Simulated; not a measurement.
**AsOF3 (model structure): convergence and level of theory in optics**

Aim: to see which settings the spectrum of AsOF3 (model structure) depends on, and what each costs. The cell was made here by substitution or stacking, whether or not such a phase is known.

Calculated with an electronic-structure code; DFT, PBE, plane-wave PAW, default files, scalar-relativistic, independent-particle optical response without local fields.

## 1. Starting point

The cell holds 5 atoms: 1 As, 3 F and 1 O. Cell: a = 3.940 Å, b = 5.353 Å, c = 31.000 Å, α = 90.0°, β = 90.0°, γ = 42.6°. All Sb replaced by As in a single layer of SbOF3. Vacuum lies along c. The height across the vacuum is the one that the program set for its solve, not the one typed.

## 2. Relaxation

Spectra hang on bond lengths, so the cell is first brought to its minimum.

This step: DFT, PBE, plane-wave PAW, default files, scalar-relativistic, relaxation.

input.yaml

```yaml
crystal:
  lattice:
    - [3.93956149, 0.0, 0.0]
    - [3.93956149, 3.62421871, 0.0]
    - [0.0, 0.0, 19.78087]
  atoms:
    - { symbol: As, position: [0.0, 0.0, 0.5] }
    - { symbol: F, position: [0.0, 0.0, 0.59099375] }
    - { symbol: F, position: [0.5, 0.0, 0.5] }
    - { symbol: F, position: [0.0, 0.0, 0.40900625] }
    - { symbol: O, position: [0.5, 0.5, 0.5] }
  periodic: [true, true, false]
kpoints:
  mp_grid: { grid: [10, 10, 1] }
scf:
  occupations: { method: fermi_dirac, width: 0.05 }
hamiltonian:
  xc: pbe
  pseudopotentials: { kind: paw }
output:
  forces: true
  stress: true
relax:
  f_tol: 0.02
  max_steps: 50
  cell: {}
```

Started as:

```console
dft run input.yaml --threads 4 --pin off --max-ram 8192MiB --backend cpu --events-out ev --progress --plain --runs-dir out
```

Numbers of over 12 decimals in the logs are rounded to 6 here.

Log:

```text
[...]
cell:  # Å, volume = 421.6465 Å³
    - [3.900828, 0, 0.0]
    - [3.900828, 3.486854, 0.0]
    - [0.0, 0.0, 30.99974215825]
  atoms:
    - { symbol: As, position: [0, 0, 0.319049] }
    - { symbol: F, position: [0, 0, 0.374695] }
    - { symbol: F, position: [0.5, 0.0, 0.319049] }
    - { symbol: F, position: [0, 0, 0.263402] }
    - { symbol: O, position: [0.500000, 0.500000, 0.319049] }
[key lines of the parts left out:]
SCF converged after 6 iterations
Free energy (F): -7845.807055 eV
Fermi energy:    -8.171380 eV
P = ½ c Tr σ = -0.0155 N/m
```

Wall time 17 s (4 threads of AMD EPYC 9R45, shared host); peak memory 0.99 GiB.

With the open boundary the program solves in a cell lengthened to 31.0 Å along the normal; volumes below are of that cell.

Relaxation path:

| step | energy less that of the first step (eV) | largest force component (eV/Å) | volume (Å³) |
| --- | --- | --- | --- |
| 1 | 0.0000 | 1.6796 | 442.61 |
| 2 | -0.1887 | 0.9629 | 433.29 |
| 3 | -0.2676 | 0.3483 | 419.99 |
| 4 | -0.2725 | 0.0022 | 422.45 |
| 5* | -0.2623 | 0.0020 | 422.45 |
| 6 | -0.2630 | 0.0008 | 421.65 |
| 7* | -0.2624 | 0.0007 | 421.65 |

Relaxation steps marked * repeat the geometry before them on a plane-wave basis chosen anew for their cell, so energy and pressure can jump there.

Forces are held to the 8 operations that the run works with; a distortion that breaks them can't arise in this run.

| cell as run | before | after | change |
| --- | --- | --- | --- |
| a (Å) | 3.940 | 3.901 | -1.0 % |
| b (Å) | 5.353 | 5.232 | -2.3 % |
| γ (°) | 42.61 | 41.79 | -1.9 % |

The atoms that moved most (Å, along periodic axes as changes of fractional coordinates times the final cell, across vacuum about the mean position):

| atom | dx | dy | dz | length |
| --- | --- | --- | --- | --- |
| F2 | 0.000 | 0.000 | -0.075 | 0.075 |
| F4 | 0.000 | 0.000 | 0.075 | 0.075 |

The relaxed structure:

```xyz
5
Lattice="3.9008 0.0000 0.0000 3.9008 3.4869 0.0000 0.0000 0.0000 30.9997" Properties=species:S:1:pos:R:3
As    0.0000    0.0000    9.8904
F     0.0000    0.0000   11.6155
F     1.9504    0.0000    9.8904
F     0.0000    0.0000    8.1654
O     3.9008    1.7434    9.8904
```

The relaxation ends with a largest force component of 7.1e-4 eV/Å.

## 3. Spectrum

The spectrum is a sum over vertical transitions between filled and empty bands at the fixed density, so many empty bands are needed.

This step: DFT, PBE, plane-wave PAW, default files, scalar-relativistic, independent-particle optical response without local fields.

input.yaml

```yaml
crystal:
  lattice:
    - [3.9008276389, 0.0, 0.0]
    - [3.9008276389, 3.4868535161, 0.0]
    - [0.0, 0.0, 18.45]
  atoms:
    - { symbol: As, position: [0.0, 0.0, 0.5] }
    - { symbol: F, position: [0.0, 0.0, 0.5934974885] }
    - { symbol: F, position: [0.5, 0.0, 0.5] }
    - { symbol: F, position: [0.0, 0.0, 0.4065025115] }
    - { symbol: O, position: [0.5, 0.5, 0.5] }
kpoints:
  mp_grid: { grid: [10, 10, 1] }
scf:
  occupations: { method: fixed }
hamiltonian:
  xc: pbe
  pseudopotentials: { kind: paw }
output:
  optics:
    e_range: [0, 20]
    de: 0.05
    sigma: 0.05
    nscf_kmesh: { grid: [14, 14, 1] }
    bands: { spectra_wanted_up_to: 20 }
```

Log:

```text
[...]
Crystal: 5 atoms, lattice volume = 250.950 Å³
Basis set: ecut = 420 eV, 4931 PW (Γ)
Bands: 26, of which v1, the nominal top of the filled ones, is band 21 counted from 1 (20 counted from 0)
[...]
k-points: 36 of 100
[...]
SCF 1 converged in 10 iterations: F = -7845.807447 eV  dr2 = 8.33e-12
[...]
SCF converged after 10 iterations
Free energy (F): -7845.807447 eV
[...]
Fermi energy:    -5.960050 eV
[...]
(head of the table of spectra)
# eps_inf(xx yy zz) = 1.507454 1.583026 1.486199
# eps_inf_bands = all
# eps_inf_summed_bands(xx yy zz) = 1.473356 1.550222 1.452505
# eps_inf_completed(xx yy zz) = 1.507454 1.583026 1.486199
# k_sum = mesh_cells
# eps2_relative_error = 0.0021
# eps_inf_relative_error = 0.0045
# f_sum_n_eff(xx yy zz) = 15.001509 15.316426 15.368088 of n_electrons = 42.000000
# f_sum_n_eff_momentum_only(xx yy zz) = 14.289965 14.580618 14.728584
# n_bands = 78
# n_bands_set_by = photon_energy
# valid_up_to_ev = 26.335167
# evaluated_top_ev = 67.000000
# all_electron_strengths = true
# band_completion = completed
# lanczos_steps = 8
# wanted_up_to_ev = 20.000000
# change_inside_cells = 0.0007 (estimated)
```

The job ended after 22 s (4 threads; peak memory 1.7 GiB; 82 s of CPU time).

Read-outs, printed or worked out from the files:

```
static polarisability along x                         : 0.7450 Å
onset (0.5 % absorbance, or the direct gap if higher) : 2.180 eV
strongest absorbance peak                             : 9.588 eV
peak absorbance                                       : 11.24 %
least direct gap on the mesh                          : 2.179 eV
bands summed                                          : 78
spectra valid up to                                   : 26.34 eV
program's estimate of the k-sum error in Im epsilon   : 0.21 %
electrons in the f-sum                                : 15.00
```

The absorbance of the free sheet has structure finer than the step of the table below, so its rows give means over 0.5 eV, whole bins alone (the curve runs from 0 to 20 eV). Peaks (eV: height): E ∥ x 7.60: 9.13, 9.60: 11.2, 10.90: 6.76, 11.80: 7.48, 17.95: 10.6, 19.20: 8.93, 19.50: 9.26; E ∥ y 5.50: 5.43, 7.20: 6.96, 9.40: 12.7, 9.80: 15.3, 12.75: 5.40, 15.85: 7.96, 18.00: 10.1.

Table of absorbance of the free sheet by photon energy; means over each step:

| photon energy (eV) | E ∥ x (%) | E ∥ y (%) |
| --- | --- | --- |
| 1.5 | 0 | 0 |
| 2.0 | 0.137 | 1.5e-4 |
| 2.5 | 0.701 | 0.0304 |
| 3.0 | 0.406 | 0.189 |
| 3.5 | 0.429 | 1.17 |
| 4.0 | 1.10 | 1.16 |
| 4.5 | 0.988 | 1.52 |
| 5.0 | 0.935 | 1.77 |
| 5.5 | 0.829 | 3.93 |
| 6.0 | 0.611 | 1.37 |
| 6.5 | 0.592 | 1.09 |
| 7.0 | 0.832 | 2.95 |
| 7.5 | 4.08 | 6.18 |
| 8.0 | 0.929 | 3.41 |
| 8.5 | 0.393 | 1.58 |
| 9.0 | 1.98 | 1.95 |
| 9.5 | 9.10 | 9.94 |
| 10.0 | 5.73 | 9.29 |
| 10.5 | 5.84 | 3.80 |
| 11.0 | 5.84 | 3.41 |
| 11.5 | 5.51 | 1.67 |
| 12.0 | 5.14 | 2.57 |
| 12.5 | 3.42 | 4.39 |
| 13.0 | 3.08 | 4.10 |
| 13.5 | 3.05 | 3.99 |
| 14.0 | 3.24 | 3.14 |
| 14.5 | 3.07 | 3.23 |
| 15.0 | 3.27 | 3.44 |
| 15.5 | 3.38 | 4.36 |
| 16.0 | 3.67 | 5.42 |
| 16.5 | 4.06 | 4.31 |
| 17.0 | 4.02 | 4.83 |
| 17.5 | 3.70 | 6.25 |
| 18.0 | 7.16 | 8.83 |
| 18.5 | 6.36 | 6.30 |
| 19.0 | 7.84 | 5.53 |
| 19.5 | 8.23 | 4.36 |

## 4. Functional PBEsol

Another local or semilocal functional on the same cell shows how much of the result is the choice of functional.

This step: DFT, PBEsol, plane-wave PAW, default files, scalar-relativistic, independent-particle optical response without local fields.

Changes to input.yaml since step 3:

```diff
@@ -16,3 +16,3 @@
 hamiltonian:
-  xc: pbe
+  xc: pbesol
   pseudopotentials: { kind: paw }
```

Log:

```text
[...]
Crystal: 5 atoms, lattice volume = 250.950 Å³
Basis set: ecut = 420 eV, 4931 PW (Γ)
Bands: 26, of which v1, the nominal top of the filled ones, is band 21 counted from 1 (20 counted from 0)
[...]
k-points: 36 of 100
[...]
SCF 1 converged in 10 iterations: F = -7772.519960 eV  dr2 = 2.96e-12
[...]
SCF converged after 10 iterations
Free energy (F): -7772.519960 eV
[...]
Fermi energy:    -5.972905 eV
[...]
(head of the table of spectra)
# eps_inf(xx yy zz) = 1.515663 1.590678 1.491156
# eps_inf_bands = all
# eps_inf_summed_bands(xx yy zz) = 1.481850 1.558183 1.457663
# eps_inf_completed(xx yy zz) = 1.515663 1.590678 1.491156
# k_sum = mesh_cells
# eps2_relative_error = 0.0021
# eps_inf_relative_error = 0.0045
# f_sum_n_eff(xx yy zz) = 15.126031 15.440310 15.480751 of n_electrons = 42.000000
# f_sum_n_eff_momentum_only(xx yy zz) = 14.419719 14.701250 14.847008
# n_bands = 78
# n_bands_set_by = photon_energy
# valid_up_to_ev = 26.294372
# evaluated_top_ev = 66.900000
# all_electron_strengths = true
# band_completion = completed
# lanczos_steps = 8
# wanted_up_to_ev = 20.000000
# change_inside_cells = 0.0007 (estimated)
```

Elapsed: 23 s, on 4 threads; peak memory 1.7 GiB.

Read-outs, printed or worked out from the files:

```
static polarisability along x                         : 0.7571 Å
onset (0.5 % absorbance, or the direct gap if higher) : 2.168 eV
strongest absorbance peak                             : 9.538 eV
peak absorbance                                       : 11.78 %
least direct gap on the mesh                          : 2.165 eV
spectra valid up to                                   : 26.29 eV
electrons in the f-sum                                : 15.13
```

The absorbance of the free sheet, E ∥ x has structure finer than the step of the table below, so its rows give means over 0.5 eV, whole bins alone (the curve runs from 0 to 20 eV). Peaks (eV: height): base run 7.60: 9.13, 9.60: 11.2, 10.90: 6.76, 11.80: 7.48, 17.95: 10.6, 19.20: 8.93, 19.50: 9.26; functional PBEsol 7.60: 8.95, 9.55: 11.7, 11.75: 7.61, 15.65: 4.62, 17.75: 9.59, 19.50: 9.26.

The runs together, line E ∥ x. The absorbance of the free sheet, E ∥ x by photon energy; means over each step:

| photon energy (eV) | base run (%) | functional PBEsol (%) |
| --- | --- | --- |
| 1.5 | 0 | 0 |
| 2.0 | 0.137 | 0.163 |
| 2.5 | 0.701 | 0.695 |
| 3.0 | 0.406 | 0.402 |
| 3.5 | 0.429 | 0.497 |
| 4.0 | 1.10 | 1.12 |
| 4.5 | 0.988 | 1.00 |
| 5.0 | 0.935 | 0.954 |
| 5.5 | 0.829 | 0.838 |
| 6.0 | 0.611 | 0.621 |
| 6.5 | 0.592 | 0.622 |
| 7.0 | 0.832 | 0.961 |
| 7.5 | 4.08 | 4.12 |
| 8.0 | 0.929 | 0.857 |
| 8.5 | 0.393 | 0.410 |
| 9.0 | 1.98 | 2.70 |
| 9.5 | 9.10 | 8.99 |
| 10.0 | 5.73 | 5.77 |
| 10.5 | 5.84 | 5.80 |
| 11.0 | 5.84 | 5.42 |
| 11.5 | 5.51 | 5.89 |
| 12.0 | 5.14 | 4.84 |
| 12.5 | 3.42 | 3.52 |
| 13.0 | 3.08 | 3.05 |
| 13.5 | 3.05 | 3.20 |
| 14.0 | 3.24 | 2.89 |
| 14.5 | 3.07 | 3.13 |
| 15.0 | 3.27 | 3.11 |
| 15.5 | 3.38 | 3.90 |
| 16.0 | 3.67 | 3.41 |
| 16.5 | 4.06 | 4.13 |
| 17.0 | 4.02 | 4.13 |
| 17.5 | 3.70 | 4.68 |
| 18.0 | 7.16 | 7.17 |
| 18.5 | 6.36 | 6.65 |
| 19.0 | 7.84 | 7.88 |
| 19.5 | 8.23 | 8.04 |

The static polarisability goes from 0.745 to 0.757 Å, the least direct gap goes from 2.18 to 2.17 eV, the onset goes from 2.18 to 2.17 eV and the strongest peak goes from 9.59 to 9.54 eV, at about the same cost.

## 5. Settings drawn wide

A setting or two is moved away from the usual value to see whether the spectrum cares.

This step: DFT, PBE, plane-wave PAW, default files, scalar-relativistic, independent-particle optical response without local fields.

Changes to input.yaml since step 4:

```diff
@@ -14,5 +14,5 @@
 scf:
-  occupations: { method: fixed }
+  occupations: { method: tetrahedron }
 hamiltonian:
-  xc: pbesol
+  xc: pbe
   pseudopotentials: { kind: paw }
@@ -25 +25,3 @@
     bands: { spectra_wanted_up_to: 20 }
+basis:
+  ecutwfc: "400 eV"
```

Log:

```text
Warning: basis.ecutwfc = 400 eV is below the records' recommended 420 eV, and the density's cutoff is lower with it unless basis.ecutrho_ratio is high enough to keep the records' density cutoff: compare with a run at a higher cutoff
[...]
Crystal: 5 atoms, lattice volume = 250.950 Å³
Basis set: ecut = 400 eV, 4559 PW (Γ)
Bands: 26, of which v1, the nominal top of the filled ones, is band 21 counted from 1 (20 counted from 0)
[...]
k-points: 36 of 100
[...]
SCF 1 converged in 10 iterations: F = -7845.770952 eV  dr2 = 8.11e-12
[...]
SCF converged after 10 iterations
[...]
Free energy (F): -7845.770952 eV
[...]
Fermi energy:    -5.960657 eV
[...]
(head of the table of spectra)
# eps_inf(xx yy zz) = 1.507512 1.583161 1.486242
# eps_inf_bands = all
# eps_inf_summed_bands(xx yy zz) = 1.473404 1.550348 1.452540
# eps_inf_completed(xx yy zz) = 1.507512 1.583161 1.486242
# k_sum = mesh_cells
# eps2_relative_error = 0.0020
# eps_inf_relative_error = 0.0045
# f_sum_n_eff(xx yy zz) = 14.998182 15.312907 15.364724 of n_electrons = 42.000000
# f_sum_n_eff_momentum_only(xx yy zz) = 14.293489 14.583518 14.733135
# n_bands = 78
# n_bands_set_by = photon_energy
# valid_up_to_ev = 26.333122
# evaluated_top_ev = 67.000000
# all_electron_strengths = true
# band_completion = completed
# lanczos_steps = 8
# wanted_up_to_ev = 20.000000
# change_inside_cells = 0.0007 (estimated)
```

Run time: 21 s. Hardware: 4 threads; peak memory 1.6 GiB; 79 s of CPU time.

Numbers from this step:

```
static polarisability along x                         : 0.7451 Å
onset (0.5 % absorbance, or the direct gap if higher) : 2.178 eV
strongest absorbance peak                             : 9.588 eV
peak absorbance                                       : 11.23 %
least direct gap on the mesh                          : 2.177 eV
spectra valid up to                                   : 26.33 eV
program's estimate of the k-sum error in Im epsilon   : 0.2 %
electrons in the f-sum                                : 15.00
```

The absorbance of the free sheet, E ∥ x has structure finer than the step of the table below, so its rows give means over 0.5 eV, whole bins alone (the curve runs from 0 to 20 eV). Peaks (eV: height): base run 7.60: 9.13, 9.60: 11.2, 10.90: 6.76, 11.80: 7.48, 17.95: 10.6, 19.20: 8.93, 19.50: 9.26; settings drawn wide 7.60: 9.15, 9.60: 11.2, 10.90: 6.76, 11.80: 7.46, 17.95: 10.6, 19.20: 8.94, 19.50: 9.25.

The runs together, line E ∥ x. Absorbance of the free sheet, E ∥ x against photon energy; means over each step:

| photon energy (eV) | base run (%) | settings drawn wide (%) |
| --- | --- | --- |
| 1.5 | 0 | 0 |
| 2.0 | 0.137 | 0.140 |
| 2.5 | 0.701 | 0.699 |
| 3.0 | 0.406 | 0.405 |
| 3.5 | 0.429 | 0.433 |
| 4.0 | 1.10 | 1.10 |
| 4.5 | 0.988 | 0.988 |
| 5.0 | 0.935 | 0.934 |
| 5.5 | 0.829 | 0.827 |
| 6.0 | 0.611 | 0.610 |
| 6.5 | 0.592 | 0.591 |
| 7.0 | 0.832 | 0.832 |
| 7.5 | 4.08 | 4.08 |
| 8.0 | 0.929 | 0.925 |
| 8.5 | 0.393 | 0.392 |
| 9.0 | 1.98 | 1.97 |
| 9.5 | 9.10 | 9.10 |
| 10.0 | 5.73 | 5.73 |
| 10.5 | 5.84 | 5.84 |
| 11.0 | 5.84 | 5.84 |
| 11.5 | 5.51 | 5.51 |
| 12.0 | 5.14 | 5.13 |
| 12.5 | 3.42 | 3.43 |
| 13.0 | 3.08 | 3.08 |
| 13.5 | 3.05 | 3.05 |
| 14.0 | 3.24 | 3.24 |
| 14.5 | 3.07 | 3.07 |
| 15.0 | 3.27 | 3.27 |
| 15.5 | 3.38 | 3.38 |
| 16.0 | 3.67 | 3.67 |
| 16.5 | 4.06 | 4.06 |
| 17.0 | 4.02 | 4.01 |
| 17.5 | 3.70 | 3.70 |
| 18.0 | 7.16 | 7.16 |
| 18.5 | 6.36 | 6.35 |
| 19.0 | 7.84 | 7.84 |
| 19.5 | 8.23 | 8.22 |

The static polarisability stays at 0.745 Å, the least direct gap stays at 2.18 eV, the onset stays at 2.18 eV and the strongest peak stays at 9.59 eV, at about the same cost.

## 6. Cost and result

Times are for 4 threads of AMD EPYC 9R45, shared host. Results by setting:

| no. | run | static polarisability along x (Å) | least direct gap on the mesh (eV) | strongest absorbance peak (eV) | time | memory (GiB) |
| --- | --- | --- | --- | --- | --- | --- |
| 1 | spectrum | 0.7450 | 2.179 | 9.588 | 22 s | 1.7 |
| 2 | functional PBEsol | 0.7571 | 2.165 | 9.538 | 23 s | 1.7 |
| 3 | settings drawn wide | 0.7451 | 2.177 | 9.588 | 21 s | 1.6 |

## 7. Outcome

| Quantity | Value |
| --- | --- |
| static polarisability along x | 0.745 Å |
| onset (0.5 % absorbance, or the direct gap if higher) | 2.18 eV |
| strongest absorbance peak | 9.59 eV |
| peak absorbance | 11.2 % |

What this shows: The static polarisability moves most in “functional PBEsol” (+2 %). It changes by under 1 % in “settings drawn wide”. In the base run the highest peak of the absorbance is 11.2 % of normally incident light, at 9.59 eV (E ∥ x, up to 20 eV). Across the runs of step 6 the static polarisability along x runs from 0.7450 Å (spectrum) to 0.7571 Å (functional PBEsol). Excitons and phonon-assisted transitions are missing, and so are local fields; PBE gaps are as a rule too small, which pulls the onset down and the polarisability up. In the base run ε includes the program's bounded estimate of what the bands above those summed add. In the base run the cell is 18.4 Å high, and the in-plane polarisability is (ε − 1) times that height over 4π; a run in another cell uses its own height.

[Logs are printed without paths, hosts, clocks, repeated set-up lines and the standing remarks that a program may print on its own settings, such as how far it seeks lower states.]

[Hosts, paths, dates, database ids (printed as entryN), source tags and the programs' standing remarks are cut or masked in the printed files.]
